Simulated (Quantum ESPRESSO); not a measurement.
# Bands by layer and vacuum level of bilayer T-SnSe2, part 7 of 8

How far below the vacuum do the levels of bilayer T-SnSe2 lie, and where along the normal do they sit?

Quantum ESPRESSO 7.5; DFT, PBEsol, plane waves, ultrasoft GBRV pseudopotentials, scalar-relativistic (the session's first sound run).

So far. Step 2 (The crystal that the slab is cut from: self-consistent …): At this level the gap is 0.64 eV on the k-mesh of the self-consistent run, which can miss the band edges.

### 8. Bands by layer (continued)

States with weight above 0.08 nearest the zero at K of the zone, within the window kept, -7.4 to 5.7 eV (levels that the program groups as degenerate share a row):

```
E (eV)  weight, total  weight, top  weight, middle
 -7.34           1.00         0.39            0.21
 -4.31           2.00         0.55            0.91
 -3.82           1.00         0.27            0.47
 -3.70           2.00         0.75            0.49
 -3.35           1.00         0.29            0.41
 -1.60           2.00         0.67            0.66
 -0.49           2.00         0.58            0.85
  1.11           1.00         0.30            0.39
  2.18           1.00         0.32            0.35
  4.70           2.00         0.74            0.52
```

States with weight above 0.08 nearest the zero at Γ of the zone, within the window kept, -7.4 to 5.7 eV (levels that the program groups as degenerate share a row):

```
E (eV)  weight, total  weight, top  weight, middle
 -1.94           1.00         0.30            0.40
 -0.81           2.00         0.31            1.38
 -0.62           2.00         0.67            0.66
 -0.60           1.00         0.34            0.33
 -0.36           2.00         0.82            0.36
 -0.17           2.00         0.49            1.02
  1.20           1.00         0.34            0.33
  2.19           1.00         0.37            0.25
  2.86           1.00         0.33            0.33
  3.06           1.00         0.23            0.54
```

States with weight above 0.08 nearest the zero at M of the zone, within the window kept, -7.4 to 5.7 eV (levels that the program groups as degenerate share a row):

```
E (eV)  weight, total  weight, top  weight, middle
 -3.07           1.00         0.28            0.43
 -2.63           1.00         0.27            0.45
 -2.36           1.00         0.36            0.29
 -2.21           1.00         0.36            0.29
 -1.38           1.00         0.30            0.39
 -0.81           1.00         0.30            0.39
 -0.79           1.00         0.34            0.32
 -0.30           1.00         0.26            0.49
  0.61           1.00         0.32            0.35
  1.02           1.00         0.35            0.30
```

### 9. With spin–orbit coupling: self-consistent run

This step: DFT, PBEsol, plane waves, norm-conserving PseudoDojo pseudopotentials, with spin-orbit coupling (Quantum ESPRESSO 7.5).

Spin–orbit coupling splits and shifts levels of heavy atoms, so the bands are solved again with spinors.

File scf.in:

```
&control
  calculation = 'scf'
  prefix = 'pes'
  outdir = './tmp'
  pseudo_dir = './pp'
  tprnfor = .true.
/
&system
  ibrav = 0
  nat = 6
  ntyp = 2
  ecutwfc = 86.0
  ecutrho = 344.0
  occupations = 'smearing'
  nbnd = 112
  smearing = 'fd'
  degauss = 0.00147
  noncolin = .true.
  lspinorb = .true.
/
&electrons
  conv_thr = 3.6e-08
  mixing_beta = 0.3
  electron_maxstep = 120
  mixing_mode = 'local-TF'
/
ATOMIC_SPECIES
Se 78.9710 Se.upf
Sn 118.7100 Sn.upf
CELL_PARAMETERS angstrom
 3.810999840 0.000000000 0.000000000
 -1.905499920 3.300421140 0.000000000
 0.000000000 0.000000000 24.191727770
ATOMIC_POSITIONS crystal
Se 0.333333330 0.666666670 0.682631660
Sn 0.000000000 0.000000000 0.617464290
Se 0.666666670 0.333333330 0.552018130
Se 0.333333330 0.666666670 0.447981870
Sn 0.000000000 0.000000000 0.382535710
Se 0.666666670 0.333333330 0.317368340
K_POINTS automatic
12 12 1 0 0 0
```

Command:

```console
OMP_NUM_THREADS=1 mpirun -n 4 pw.x -nk 4 -in scf.in > scf.out
```

The log of the run:

```text
[banner, memory and clock lines left out]
Program PWSCF v.7.5 starts

          URL

     Message from routine setup:
     using ibrav=0 with symmetry is DISCOURAGED, use correct ibrav instead

     G-vector sticks info

     bravais-lattice index     =            0
     lattice parameter (alat)  =       7.2017  a.u.
     unit-cell volume          =    2053.3916 (a.u.)^3
     number of atoms/cell      =            6
     number of atomic types    =            2
     number of electrons       =        92.00
     number of Kohn-Sham states=          112
     kinetic-energy cutoff     =      86.0000  Ry
     charge density cutoff     =     344.0000  Ry
     scf convergence threshold =      3.6E-08
     mixing beta               =       0.3000
     number of iterations used =            8  local-TF  mixing
     Exchange-correlation= PBESOL
                           (   1   4  10   8   0   0   0)
     Non magnetic calculation with spin-orbit

     celldm(1)=   7.201746  celldm(2)=   0.000000  celldm(3)=   0.000000
     celldm(4)=   0.000000  celldm(5)=   0.000000  celldm(6)=   0.000000

     crystal axes: (cart. coord. in units of alat)
               a(1) = (   1.000000   0.000000   0.000000 )
               a(2) = (  -0.500000   0.866025   0.000000 )
               a(3) = (   0.000000   0.000000   6.347869 )

     reciprocal axes: (cart. coord. in units 2 pi/alat)
               b(1) = (  1.000000  0.577351 -0.000000 )
               b(2) = (  0.000000  1.154701  0.000000 )
               b(3) = (  0.000000 -0.000000  0.157533 )

     PseudoPot. # 1 for Se read from file:
     ./pp/Se.upf
     Pseudo is Norm-conserving + core correction, Zval = 16.0
     Generated using ONCVPSP code by D. R. Hamann
     Using radial grid of 1214 points, 10 beta functions with:
                l(1) =   0
                l(2) =   0
                l(3) =   1
                l(4) =   1
                l(5) =   1
                l(6) =   1
                l(7) =   2
                l(8) =   2
                l(9) =   2
               l(10) =   2

     PseudoPot. # 2 for Sn read from file:
     ./pp/Sn.upf
     Pseudo is Norm-conserving + core correction, Zval = 14.0
     Generated using ONCVPSP code by D. R. Hamann
     Using radial grid of 1648 points, 10 beta functions with:
                l(1) =   0
                l(2) =   0
                l(3) =   1
                l(4) =   1
                l(5) =   1
                l(6) =   1
                l(7) =   2
                l(8) =   2
                l(9) =   2
               l(10) =   2

     atomic species   valence    mass     pseudopotential
     Se               16.00    78.97100     Se( 1.00)
     Sn               14.00   118.71000     Sn( 1.00)

     12 Sym. Ops., with inversion, found

   Cartesian axes

     site n.     atom                  positions (alat units)
         1        Se     tau(   1) = (  -0.0000000   0.5773500   4.3332564  )
         2        Sn     tau(   2) = (   0.0000000   0.0000000   3.9195824  )
         3        Se     tau(   3) = (   0.5000000   0.2886750   3.5041388  )
         4        Se     tau(   4) = (  -0.0000000   0.5773500   2.8437302  )
         5        Sn     tau(   5) = (   0.0000000   0.0000000   2.4282866  )
         6        Se     tau(   6) = (   0.5000000   0.2886750   2.0146126  )

     number of k points=    19  Fermi-Dirac smearing, width (Ry)=  0.0015
                       cart. coord. in units 2pi/alat
        k(    1) = (   0.0000000   0.0000000   0.0000000), wk =   0.0069444
        k(    2) = (   0.0000000   0.0962251   0.0000000), wk =   0.0416667
        k(    3) = (   0.0000000   0.1924502   0.0000000), wk =   0.0416667
        k(    4) = (   0.0000000   0.2886753   0.0000000), wk =   0.0416667
        k(    5) = (   0.0000000   0.3849004   0.0000000), wk =   0.0416667
        k(    6) = (   0.0000000   0.4811254   0.0000000), wk =   0.0416667
        k(    7) = (   0.0000000  -0.5773505   0.0000000), wk =   0.0208333
        k(    8) = (   0.0833333   0.1443376   0.0000000), wk =   0.0416667
        k(    9) = (   0.0833333   0.2405627   0.0000000), wk =   0.0833333
        k(   10) = (   0.0833333   0.3367878   0.0000000), wk =   0.0833333
        k(   11) = (   0.0833333   0.4330129   0.0000000), wk =   0.0833333
        k(   12) = (   0.0833333   0.5292380   0.0000000), wk =   0.0833333
        k(   13) = (   0.1666667   0.2886753   0.0000000), wk =   0.0416667
        k(   14) = (   0.1666667   0.3849004   0.0000000), wk =   0.0833333
        k(   15) = (   0.1666667   0.4811254   0.0000000), wk =   0.0833333
        k(   16) = (   0.1666667   0.5773505   0.0000000), wk =   0.0416667
        k(   17) = (   0.2500000   0.4330129   0.0000000), wk =   0.0416667
        k(   18) = (   0.2500000   0.5292380   0.0000000), wk =   0.0833333
        k(   19) = (   0.3333333   0.5773505   0.0000000), wk =   0.0138889

     Dense  grid:   221381 G-vectors     FFT dimensions: (  45,  45, 270)

     Initial potential from superposition of free atoms

     starting charge      91.9969, renormalised to      92.0000

     negative rho (up, down):  2.229E-05 0.000E+00
     Starting wfcs are  108 randomized atomic wfcs +    4 random wfcs

     per-process dynamical memory:   890.3 Mb

     Self-consistent Calculation

     iteration #  1     ecut=    86.00 Ry     beta= 0.30
     Davidson diagonalization with overlap
     ethr =  1.00E-02,  avg # of iterations =  5.3

     Threshold (ethr) on eigenvalues was too large:
     Diagonalizing with lowered threshold

     Davidson diagonalization with overlap
     ethr =  1.42E-04,  avg # of iterations =  6.0

     total energy              =   -1283.23181722 Ry
     estimated scf accuracy    <       0.12698481 Ry

     iteration #  2     ecut=    86.00 Ry     beta= 0.30
     Davidson diagonalization with overlap
     ethr =  1.38E-04,  avg # of iterations =  1.0

     negative rho (up, down):  3.615E-06 0.000E+00

     total energy              =   -1283.19928262 Ry
     estimated scf accuracy    <       0.07618795 Ry

     iteration #  3     ecut=    86.00 Ry     beta= 0.30
     Davidson diagonalization with overlap
     ethr =  8.28E-05,  avg # of iterations =  3.0

     total energy              =   -1283.21022349 Ry
     estimated scf accuracy    <       0.00129851 Ry

     iteration #  4     ecut=    86.00 Ry     beta= 0.30
     Davidson diagonalization with overlap
     ethr =  1.41E-06,  avg # of iterations =  7.7

     total energy              =   -1283.21026124 Ry
     estimated scf accuracy    <       0.00047221 Ry

     iteration #  5     ecut=    86.00 Ry     beta= 0.30
     Davidson diagonalization with overlap
     ethr =  5.13E-07,  avg # of iterations =  3.4

     total energy              =   -1283.21028966 Ry
     estimated scf accuracy    <       0.00011548 Ry

     iteration #  6     ecut=    86.00 Ry     beta= 0.30
     Davidson diagonalization with overlap
     ethr =  1.26E-07,  avg # of iterations =  2.0

     total energy              =   -1283.21027988 Ry
     estimated scf accuracy    <       0.00008048 Ry

     iteration #  7     ecut=    86.00 Ry     beta= 0.30
     Davidson diagonalization with overlap
     ethr =  8.75E-08,  avg # of iterations =  2.4

     total energy              =   -1283.21028483 Ry
     estimated scf accuracy    <       0.00002770 Ry

     iteration #  8     ecut=    86.00 Ry     beta= 0.30
     Davidson diagonalization with overlap
     ethr =  3.01E-08,  avg # of iterations =  2.6

     total energy              =   -1283.21029323 Ry
     estimated scf accuracy    <       0.00001383 Ry

     iteration #  9     ecut=    86.00 Ry     beta= 0.30
     Davidson diagonalization with overlap
     ethr =  1.50E-08,  avg # of iterations =  3.0

     total energy              =   -1283.21029722 Ry
     estimated scf accuracy    <       0.00000168 Ry

     iteration # 10     ecut=    86.00 Ry     beta= 0.30
     Davidson diagonalization with overlap
     ethr =  1.83E-09,  avg # of iterations =  1.6

     total energy              =   -1283.21030121 Ry
     estimated scf accuracy    <       0.00000063 Ry

     iteration # 11     ecut=    86.00 Ry     beta= 0.30
     Davidson diagonalization with overlap
     ethr =  6.80E-10,  avg # of iterations =  4.5

     total energy              =   -1283.21030144 Ry
     estimated scf accuracy    <       0.00000009 Ry

     iteration # 12     ecut=    86.00 Ry     beta= 0.30
     Davidson diagonalization with overlap
     ethr =  1.01E-10,  avg # of iterations =  2.0

     End of self-consistent calculation

          k = 0.0000 0.0000 0.0000 ( 27747 PWs)   bands (ev):

   -46.0899 -46.0899 -46.0897 -46.0897 -46.0636 -46.0636 -46.0629 -46.0629
   -46.0105 -46.0105 -46.0105 -46.0105 -45.9698 -45.9698 -45.9698 -45.9698
   -45.2012 -45.2012 -45.2012 -45.2012 -45.1789 -45.1789 -45.1778 -45.1778
   -45.1673 -45.1673 -45.1669 -45.1669 -45.1246 -45.1246 -45.1246 -45.1246
   -45.0898 -45.0898 -45.0898 -45.0898 -45.0724 -45.0724 -45.0724 -45.0724
   -20.3596 -20.3596 -20.3596 -20.3596 -20.3375 -20.3375 -20.3374 -20.3374
   -19.3353 -19.3353 -19.3352 -19.3352 -19.3040 -19.3040 -19.3039 -19.3039
   -19.2954 -19.2954 -19.2953 -19.2953 -12.5739 -12.5739 -12.2915 -12.2915
   -11.2372 -11.2372 -10.8070 -10.8070  -4.8510  -4.8510  -4.0234  -4.0234
    -0.5507  -0.5507   0.4879   0.4879   0.4936   0.4936   0.7828   0.7828
     0.9180   0.9180   0.9731   0.9731   0.9876   0.9876   1.1069   1.1069
     1.2087   1.2087   1.3918   1.3918   2.6321   2.6321   3.6286   3.6286
     4.2450   4.2450   4.4604   4.4604   5.4986   5.4986   5.8026   5.8026
     5.8980   5.8980   6.2283   6.2283   6.8956   6.8956   7.0624   7.0624

          k = 0.0000 0.0962 0.0000 ( 27739 PWs)   bands (ev):

   -46.0899 -46.0899 -46.0897 -46.0897 -46.0636 -46.0636 -46.0629 -46.0629
   -46.0104 -46.0104 -46.0104 -46.0104 -45.9698 -45.9698 -45.9697 -45.9697
[...]
k = 0.0000 0.1925 0.0000 ( 27719 PWs)   bands (ev):

[...]
k = 0.0000 0.2887 0.0000 ( 27694 PWs)   bands (ev):

[...]
k = 0.0000 0.3849 0.0000 ( 27622 PWs)   bands (ev):

[...]
k = 0.0000 0.4811 0.0000 ( 27632 PWs)   bands (ev):

[...]
k = 0.0000-0.5774 0.0000 ( 27648 PWs)   bands (ev):

[...]
k = 0.0833 0.1443 0.0000 ( 27731 PWs)   bands (ev):

[...]
k = 0.0833 0.2406 0.0000 ( 27695 PWs)   bands (ev):

[...]
k = 0.0833 0.3368 0.0000 ( 27656 PWs)   bands (ev):

[...]
k = 0.0833 0.4330 0.0000 ( 27606 PWs)   bands (ev):

[...]
k = 0.0833 0.5292 0.0000 ( 27649 PWs)   bands (ev):

[...]
k = 0.1667 0.2887 0.0000 ( 27647 PWs)   bands (ev):

[...]
k = 0.1667 0.3849 0.0000 ( 27637 PWs)   bands (ev):

[...]
k = 0.1667 0.4811 0.0000 ( 27653 PWs)   bands (ev):

[...]
k = 0.1667 0.5774 0.0000 ( 27632 PWs)   bands (ev):

[...]
k = 0.2500 0.4330 0.0000 ( 27639 PWs)   bands (ev):

[...]
k = 0.2500 0.5292 0.0000 ( 27645 PWs)   bands (ev):

[...]
k = 0.3333 0.5774 0.0000 ( 27648 PWs)   bands (ev):

[...]
-19.3309 -19.3309 -19.3306 -19.3306 -19.3245 -19.3245 -19.3244 -19.3244
   -19.2801 -19.2801 -19.2800 -19.2800 -10.5267 -10.5267 -10.5152 -10.5152
   -10.4097 -10.4097 -10.3974 -10.3974  -6.0020  -6.0020  -5.9028  -5.9028
    -2.8904  -2.8904  -2.8882  -2.8882  -2.3992  -2.3992  -2.2801  -2.2801
    -2.2706  -2.2706  -1.9175  -1.9175  -0.1942  -0.1942  -0.1457  -0.1457
     0.8963   0.8963   0.9801   0.9801   2.5423   2.5423   3.6049   3.6049
     6.0213   6.0213   6.2101   6.2101   7.2311   7.2311   7.3726   7.3726
     7.5754   7.5754   8.3262   8.3262   9.0339   9.0339   9.6517   9.6517

     the Fermi energy is     1.7727 ev

!    total energy              =   -1283.21030172 Ry
     estimated scf accuracy    <       0.00000002 Ry
     smearing contrib. (-TS)   =      -0.00000000 Ry
     internal energy E=F+TS    =   -1283.21030172 Ry

     The total energy is F=E-TS. E is the sum of the following terms:
     one-electron contribution =   -6047.52790193 Ry
     hartree contribution      =    3030.78135886 Ry
     xc contribution           =    -279.04572597 Ry
     ewald contribution        =    2012.58196732 Ry

     convergence has been achieved in  12 iterations

     Forces acting on atoms (cartesian axes, Ry/au):

     atom    1 type  1   force =     0.00000000    0.00000000    0.00410614
     atom    2 type  2   force =     0.00000000    0.00000000    0.00281573
     atom    3 type  1   force =     0.00000000   -0.00000000   -0.00037503
     atom    4 type  1   force =    -0.00000000   -0.00000000    0.00037503
     atom    5 type  2   force =     0.00000000   -0.00000000   -0.00281573
     atom    6 type  1   force =     0.00000000    0.00000000   -0.00410614

     Total force =     0.007061     Total SCF correction =     0.000619

     XML data file, charge density, pseudopotentials, collected wavefunctions

                                        0.00s GPU  (     340 calls)
```

Elapsed: 8.5 min, on 4 MPI ranks of Intel Xeon 6975P-C (Granite Rapids), shared host; 34 min of CPU time.

Numbers from this step:

| Quantity | Value |
| --- | --- |
| free energy | -17458.9656 eV |
| Fermi energy | 1.773 eV |
| gap on the k-mesh | 0.5985 eV |

### 10. With spin–orbit coupling: planar potential

pp.x writes the bare plus Hartree potential and average.x takes its planar mean, whose flat part in the vacuum is the vacuum level.

File pp.in:

```
&inputpp
  prefix = 'pes'
  outdir = './tmp'
  filplot = 'v.dat'
  plot_num = 11
/
```

File average.in:

```
1
v.dat
1.0
400
3
3.779
```

Command:

```console
OMP_NUM_THREADS=1 pp.x -in pp.in > pp.out
OMP_NUM_THREADS=1 average.x < average.in > average.out
```

The log of the run:

```text
[banner, memory and clock lines left out]
Program POST-PROC v.7.5 starts

          URL

     ./tmp/pes.save/

     IMPORTANT: XC functional enforced from input :
     Exchange-correlation= PBESOL
                           (   1   4  10   8   0   0   0)
     Any further DFT definition will be discarded
     Please, verify this is what you really want

     G-vector sticks info

     Calling punch_plot, plot_num =  11
     Writing data to file  v.dat
     Message from routine chdens:
     namelist plot not found or invalid, exiting
```

It took 2.7 s on 1 MPI rank.

Numbers from this step:

```
ionisation potential, upper face                                    : 5.833 eV
upper vacuum level less the lowest empty level (Kohn–Sham affinity) : 5.267 eV
ionisation potential, lower face                                    : 5.833 eV
```

From the valence-band maximum. The planar mean, electrostatic potential by z:

```
z (Å)  planar mean, electrostatic potential (eV)
  0.0                                       5.83
  0.5                                       5.83
  1.0                                       5.83
  1.5                                       5.83
  2.0                                       5.83
  2.5                                       5.83
  3.0                                       5.83
  3.5                                       5.83
  4.0                                       5.83
  4.5                                       5.83
  5.0                                       5.82
  5.5                                       5.77
  6.0                                       5.55
  6.5                                       4.57
  7.0                                      0.393
  7.5                                      -7.51
  8.0                                      -7.00
  8.5                                      -4.31
  9.0                                      -10.0
  9.5                                      -10.1
 10.0                                      -4.33
 10.5                                      -6.85
 11.0                                      -7.73
 11.5                                    0.00692
 12.0                                       3.82
 12.5                                       2.29
 13.0                                      -5.01
 13.5                                      -8.52
 14.0                                      -4.21
 14.5                                      -7.68
 15.0                                      -11.4
 15.5                                      -6.06
 16.0                                      -5.09
 16.5                                      -8.76
 17.0                                      -2.69
 17.5                                       3.61
 18.0                                       5.33
 18.5                                       5.72
 19.0                                       5.81
 19.5                                       5.83
 20.0                                       5.83
 20.5                                       5.83
 21.0                                       5.83
 21.5                                       5.83
 22.0                                       5.83
 22.5                                       5.83
 23.0                                       5.83
 23.5                                       5.83
 24.0                                       5.83
```

[end of part 7 of 8]

[Logs are printed without paths, hosts, clocks, repeated set-up lines and the standing remarks that a program may print on its own settings, such as how far it seeks lower states.]

[Hosts, paths, dates, database ids (printed as entryN), source tags and the programs' standing remarks are cut or masked in the printed files.]

[Maps of the electrostatic potential energy from the unnamed code leave out the sawtooth potential of an applied field or a dipole correction, so their vacuum need not be flat; work functions include it.]
